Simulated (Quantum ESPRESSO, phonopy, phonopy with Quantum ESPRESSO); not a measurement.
# CaO (Fm-3m): phonons against volume, part 8 of 8

Aim: how the vibrations of CaO shift with volume, and the expansion that follows.

What experiment has found for this phase:
- heat capacity C_P per formula unit 42.2 J/mol/K and bulk modulus 113 GPa near room temperature (given in “High-Throughput Prediction of Finite-Temperature Properties using the Quasi-Harmonic Approximation”, 2016, arXiv:1603.06924)

Quantum ESPRESSO 7.5; DFT LDA, scalar-relativistic, plane waves, GBRV ultrasoft pseudopotentials.

So far. Step 24 (Lattice dynamics at this volume, V/V0 0.97): The time given is that of the 2 pw.x runs on displaced cells behind this step, not all of which are shown. Step 25 (Ground state at this cell, V/V0 1.05): The run ends at a pressure of -5.62 GPa.

## 26. Born charges and dielectric tensor

In a polar crystal the Born charges and ε∞ give the long-range dipole term that a finite supercell misses.

ph.in reads:

```
phonons
&inputph
   prefix = 'x'
   outdir = './tmp'
   fildyn = 'x.dyn'
   tr2_ph = 1.0d-18
   epsil = .true.
/
0.000000000 0.000000000 0.000000000
```

scf.in reads:

```
&control
   calculation = 'scf'
   prefix = 'x'
   outdir = './tmp'
   pseudo_dir = './pseudo'
   tprnfor = .true.
   tstress = .true.
/
&system
   ibrav = 0
   nat = 2
   ntyp = 2
   ecutwfc = 45.0
   ecutrho = 270.0
   occupations = 'fixed'
   nbnd = 10
/
&electrons
   conv_thr = 1.0d-12
   mixing_beta = 0.7
   electron_maxstep = 100
/
ATOMIC_SPECIES
 Ca     40.0780  Ca.upf
 O      15.9990  O.upf
CELL_PARAMETERS angstrom
     0.000000000    2.393155151    2.393155151
     2.393155151    0.000000000    2.393155151
     2.393155151    2.393155151    0.000000000
ATOMIC_POSITIONS crystal
 Ca     0.000000000   0.000000000   0.000000000
 O      0.500000000   0.500000000   0.500000000
K_POINTS automatic
 6 6 6 0 0 0
```

Command:

```bash
> OMP_NUM_THREADS=1 mpirun -n 8 ph.x -nk 8 -in ph.in > ph.out
```

The log of the run:

```text
[banner, memory and clock lines left out]
Program PHONON v.7.5

     ./tmp/x.save/

     IMPORTANT: XC functional enforced from input :
     Exchange-correlation= PZ
                           (   1   1   0   0   0   0   0)
     Any further DFT definition will be discarded
     Please, verify this is what you really want

     G-vector sticks info

     Check: negative core charge=   -0.000003
     Reading collected, re-writing distributed wavefunctions in ./tmp/

     Number and degeneracy of irreps per q-point
       N         xq(1)         xq(2)         xq(3)   N irreps
[...]
freq (    1) =      -0.368778 [THz] =     -12.301109 [cm-1]
     freq (    2) =      -0.368778 [THz] =     -12.301109 [cm-1]
     freq (    3) =      -0.368778 [THz] =     -12.301109 [cm-1]
     freq (    4) =       7.652913 [THz] =     255.273693 [cm-1]
     freq (    5) =       7.652913 [THz] =     255.273693 [cm-1]
     freq (    6) =       7.652913 [THz] =     255.273693 [cm-1]
 **************************************************************************

     Mode symmetry, O_h (m-3m)  point group:

     freq (   1-   3) =        -12.3  [cm-1]   --> T_1u G_15  G_4- I
     freq (   4-   6) =        255.3  [cm-1]   --> T_1u G_15  G_4- I
```

It took 18 s on 8 MPI ranks of Arm Neoverse V1, shared host.

The Born charges sum to zero within 0.0025 e; the rest is removed before use. Acoustic frequencies in this log differ from zero by the error of the sum rule, which ph.x does not impose.

## 27. A displaced supercell

One atom (for the harmonic constants) or a pair of atoms (for the cubic ones) is moved by a few hundredths of an ångström; the forces on all atoms give a column of force constants. The threshold is tight because the forces are small.

System of this step: CaO. Symmetry: Imm2, No. 44, orthorhombic system. The conventional cell has a = 6.769 Å, b = 9.573 Å, c = 6.769 Å, α = 90.00°, β = 90.00°, γ = 90.00°. Nearest to Ca lie 6 O at 2.38 to 2.41 Å. Ca has 6 O at 2.39 Å nearest. Nearest to Ca lie 6 O at 2.39 Å. Nearest to O lie 6 Ca at 2.39 Å. Farther neighbours and most contacts between anions are not listed.

disp-00001.in reads:

```
&control
   calculation = 'scf'
   prefix = 'x'
   outdir = './tmp'
   pseudo_dir = './pseudo'
   tprnfor = .true.
   disk_io = 'none'
/
&system
   ibrav = 0
   nat = 16
   ntyp = 2
   ecutwfc = 45.0
   ecutrho = 270.0
   occupations = 'fixed'
   nbnd = 66
/
&electrons
   conv_thr = 1.0d-11
   mixing_beta = 0.7
   electron_maxstep = 100
/
ATOMIC_SPECIES
 Ca     40.0780  Ca.upf
 O      15.9990  O.upf
CELL_PARAMETERS angstrom
     0.000000000    4.786310301    4.786310301
     4.786310301    0.000000000    4.786310301
     4.786310301    4.786310301    0.000000000
ATOMIC_POSITIONS crystal
 Ca     0.002954705   0.000000000   0.000000000
 Ca     0.500000000   0.000000000   0.000000000
 Ca     0.000000000   0.500000000   0.000000000
 Ca     0.500000000   0.500000000   0.000000000
 Ca     0.000000000   0.000000000   0.500000000
 Ca     0.500000000   0.000000000   0.500000000
 Ca     0.000000000   0.500000000   0.500000000
 Ca     0.500000000   0.500000000   0.500000000
 O      0.250000000   0.250000000   0.250000000
 O      0.750000000   0.250000000   0.250000000
 O      0.250000000   0.750000000   0.250000000
 O      0.750000000   0.750000000   0.250000000
 O      0.250000000   0.250000000   0.750000000
 O      0.750000000   0.250000000   0.750000000
 O      0.250000000   0.750000000   0.750000000
 O      0.750000000   0.750000000   0.750000000
K_POINTS automatic
 3 3 3 0 0 0
```

Command:

```bash
> OMP_NUM_THREADS=1 mpirun -n 4 pw.x -nk 4 -in disp-00001.in > disp-00001.out
```

The log of the run:

```text
[banner, memory and clock lines left out]
Program PWSCF v.7.5

     Message from routine setup:
     using ibrav=0 with symmetry is DISCOURAGED, use correct ibrav instead

     G-vector sticks info

     bravais-lattice index     =            0
     lattice parameter (alat)  =      12.7913  a.u.
     unit-cell volume          =    1479.8890 (a.u.)^3
     number of atoms/cell      =           16
     number of atomic types    =            2
     number of electrons       =       128.00
[...]
atom    1 type  1   force =     0.00000000   -0.00455344   -0.00455344
     atom    2 type  1   force =     0.00000000    0.00211550    0.00211550
     atom    3 type  1   force =     0.00141189   -0.00019762    0.00070314
[...]
atom   15 type  2   force =    -0.00000031    0.00035785    0.00035785
     atom   16 type  2   force =     0.00000499   -0.00011104   -0.00011104

     Total force =     0.007967     Total SCF correction =     0.000001
     Message from routine punch:
     Nothing written, as per user request (disk_io='none')
[key lines of the parts left out:]
!    total energy              =    -860.08641185 Ry
convergence has been achieved in  16 iterations
```

Elapsed: 62 s, on 4 MPI ranks.

## 28. Phonons, V/V0 1.05

This step: DFT LDA, scalar-relativistic, plane waves, GBRV ultrasoft pseudopotentials (phonopy with Quantum ESPRESSO 4.10.0 / 7.5).

The job ended after 63 s (8 threads; 8.3 min of CPU time).

No mode is imaginary beyond numerical noise along the path. The highest zone-centre mode (no LO–TO term) moved by -12.4 % for a volume change of +5.0 %.

The time given is that of the 2 pw.x runs on displaced cells behind this step, not all of which are shown.

## 29. Mode Grüneisen parameters

This step: DFT LDA, scalar-relativistic, plane waves, GBRV ultrasoft pseudopotentials (phonopy 4.10.0).

Numbers from this step:

```yaml
share_of_modes_with_a_negative_grueneisen_parameter: 0
```

Mean Grüneisen, by row:

```tsv
T (K)	heat-capacity-weighted mean	root mean square
50	1.426	1.576
100	1.525	1.643
200	1.557	1.661
300	1.555	1.657
500	1.551	1.652
800	1.55	1.65
```

The mean mode Grueneisen parameter by wavenumber:

```tsv
wavenumber (cm⁻¹)	mean mode Grueneisen parameter
10	-
28	-
48	1.07
66	1.3
86	1.75
104	1.14
123	1.36
142	1.56
161	1.54
180	1.57
199	1.32
218	1.16
237	1.22
256	1.22
275	1.33
294	1.78
313	2
332	1.98
351	1.6
370	1.31
389	1.05
408	1.06
427	1.03
446	1.03
465	1.02
484	1.05
503	1.05
522	1.05
541	1.07
560	1.08
```

Volume series, by row:

```tsv
V/V0	V (Å³/atom)	pressure (GPa)	E - E0 (meV/atom)	gap (eV)	zero-point energy (meV/atom)	lowest on the path (cm⁻¹)	highest at Gamma without the LO-TO term (cm⁻¹)
0.97	12.66	4.266	5.455	3.427	58.55	0	314.4
0.985	12.86	2.072	1.443	3.44	57.22	0	303.2
1	13.05	0.05	0	3.452	55.91	0	292
1.015	13.25	-1.817	0.92	3.463	54.64	0	281
1.03	13.45	-3.536	4.07	3.472	53.38	0	270.1
1.05	13.71	-5.624	11.38	3.482	51.74	0	255.8
```

Optical frequency at Gamma without the LO-TO term, mode 4 against V/V0:

```tsv
V/V0	optical frequency at Gamma without the LO-TO term, mode 4 (cm⁻¹)
0.9700	314
0.9850	303
1.0000	292
1.0150	281
1.0300	270
1.0500	256
```

Grüneisen at points, by row:

```tsv
point	branch	frequency (cm⁻¹)	mode Grüneisen parameter
Γ	4	292	2.53
Γ	6	570.6	1.1
X	1	204.7	0.11
X	3	312.5	2.17
X	4	315.7	2.42
X	6	393.2	0.67
U	1	201	1.01
U	2	280.9	1.16
U	3	298.5	1.51
U	4	315.1	2.18
U	5	362.8	1.56
U	6	377.8	1.25
K	1	201	1.01
K	2	280.9	1.16
K	3	298.5	1.51
K	4	315.1	2.18
K	5	362.8	1.56
K	6	377.8	1.25
L	1	190.1	2.16
L	3	325.2	1.94
L	5	383.9	1.02
L	6	486.7	1.14
W	1	241.9	1.58
W	2	278.3	1.06
W	4	332	1.64
W	5	360.1	1.66
```

## 30. Quasi-harmonic fit by phonopy

Numbers from this step:

```yaml
volume_expansion_coefficient_at_300_k: 34.97 1e-6/K
isothermal_bulk_modulus_at_300_k: 120.7 GPa
c_p_at_300_k: 21.36 J/mol-atom/K
grueneisen_parameter_at_300_k: 1.605
```

Table of energy (each curve on its own zero) by volume; values in meV/atom:

```tsv
volume (Å³/atom)	static	F at 0 K	F at 300 K	F at 1300 K
12.662	5.46	8.76	10.9	25.6
12.858	1.44	3.42	4.75	13.8
13.053	0	0.67	1.2	4.56
13.249	0.92	0.32	0	-2.44
13.445	4.07	2.21	1.01	-7.35
13.706	11.4	7.88	5.44	-11.0
```

Phonopy-qha, vinet fit of F(V) at each temperature; no electronic free energy. Qha vinet, by row:

```tsv
T (K)	fitted volume (Å³/atom)	alpha_V (1e-6/K)	B_T (GPa)	C_P (J/mol-atom/K)	Grueneisen
100	13.18	12.2	125.3	7.682	1.565
150	13.2	21.77	124.4	13.59	1.586
200	13.21	28.12	123.2	17.42	1.596
250	13.23	32.2	122	19.81	1.601
300	13.26	34.97	120.7	21.36	1.605
350	13.28	37	119.4	22.42	1.609
400	13.3	38.6	118.1	23.19	1.614
450	13.33	39.92	116.7	23.76	1.62
500	13.36	41.07	115.3	24.22	1.626
550	13.39	42.13	113.9	24.59	1.632
600	13.41	43.12	112.4	24.91	1.639
650	13.44	44.07	111	25.18	1.646
700	13.47	45.01	109.5	25.43	1.654
750	13.5	45.94	108	25.66	1.662
800	13.54	46.88	106.4	25.88	1.67
850	13.57	47.84	104.9	26.09	1.678
```

Table of volume expansion coefficient, phonopy-qha, Vinet by temperature:

temperature (K), volume expansion coefficient, phonopy-qha, Vinet (1e-6/K) and a bar from the least value:
```
       75        6.8 
      100       12.2 ####
      150       21.8 ###########
      175       25.3 ##############
      225       30.4 #################
      250       32.2 ###################
      300       35.0 #####################
      325       36.1 #####################
      375       37.8 #######################
      400       38.6 #######################
      450       39.9 ########################
      475       40.5 #########################
      525       41.6 #########################
      550       42.1 ##########################
      600       43.1 ###########################
      625       43.6 ###########################
      675       44.5 ############################
      700       45.0 ############################
      750       45.9 #############################
      775       46.4 #############################
      825       47.4 ##############################
      850       47.8 ##############################
```

The fit gives a volume expansion of 35.0 × 10⁻⁶/K at 300 K.

## 31. What came out

| Property | Result |
| --- | --- |
| volume expansion coefficient at 300 K | 34.97 1e-6/K |
| isothermal bulk modulus at 300 K | 120.7 GPa |
| C_P at 300 K | 21.36 J/mol-atom/K |
| Grüneisen parameter at 300 K | 1.605 |
| mean mode Grüneisen parameter at 300 K | 1.55 |

**Reading.** Near room temperature CaO expands by 35.0 × 10⁻⁶/K in volume by LDA, with C_P = 21.4 J/(mol K) per mole of atoms and B_T = 121 GPa. The q-mesh is coarse, and the expansion can converge slowly with it. The table stops at 850 K because beyond it the fitted volume comes within 1 % of the largest computed cell, where the fit loses its support. C_P at room temperature is 86 % of the classical 3R an atom, so the stiffest modes are still partly frozen out. A measured bulk modulus near room temperature is 113 GPa (arXiv:1603.06924); the calculated 121 GPa differs by +7 %. The table does not say whether its value is isothermal or adiabatic. A measured heat capacity per formula unit near room temperature is 42.2 J/mol/K (arXiv:1603.06924); the calculated 42.7 J/mol/K differs by +1 %. The heat-capacity-weighted Grüneisen parameter goes from 1.43 at 50 K to 1.55 at 800 K. Weighting γ by the density of states and each mode's heat capacity at 300 K, modes below 190 cm⁻¹ give about 14 % of the sum of γC that drives the expansion, those up to 380 cm⁻¹ 78 % and the rest 9 %. Among the labelled points γ is largest for branch 4 at Γ (292 cm⁻¹, 2.5) and smallest for branch 1 at X (205 cm⁻¹, 0.11). The supercell is small: only its own wavevectors are exact, and branches between them are interpolated and can be misplaced.

[Logs are printed without paths, hosts, clocks, repeated set-up lines and the standing remarks that a program may print on its own settings, such as how far it seeks lower states.]

[Hosts, paths, dates, database ids (printed as entryN), source tags and the programs' standing remarks are cut or masked in the printed files.]

[A step with changed settings may run another functional than the one named; its input shows which.]

[Pressures of single members of a volume series are the stress at the run's cutoff; with an incomplete basis they can lie off −dE/dV of the same runs, and they are not shown converged.]
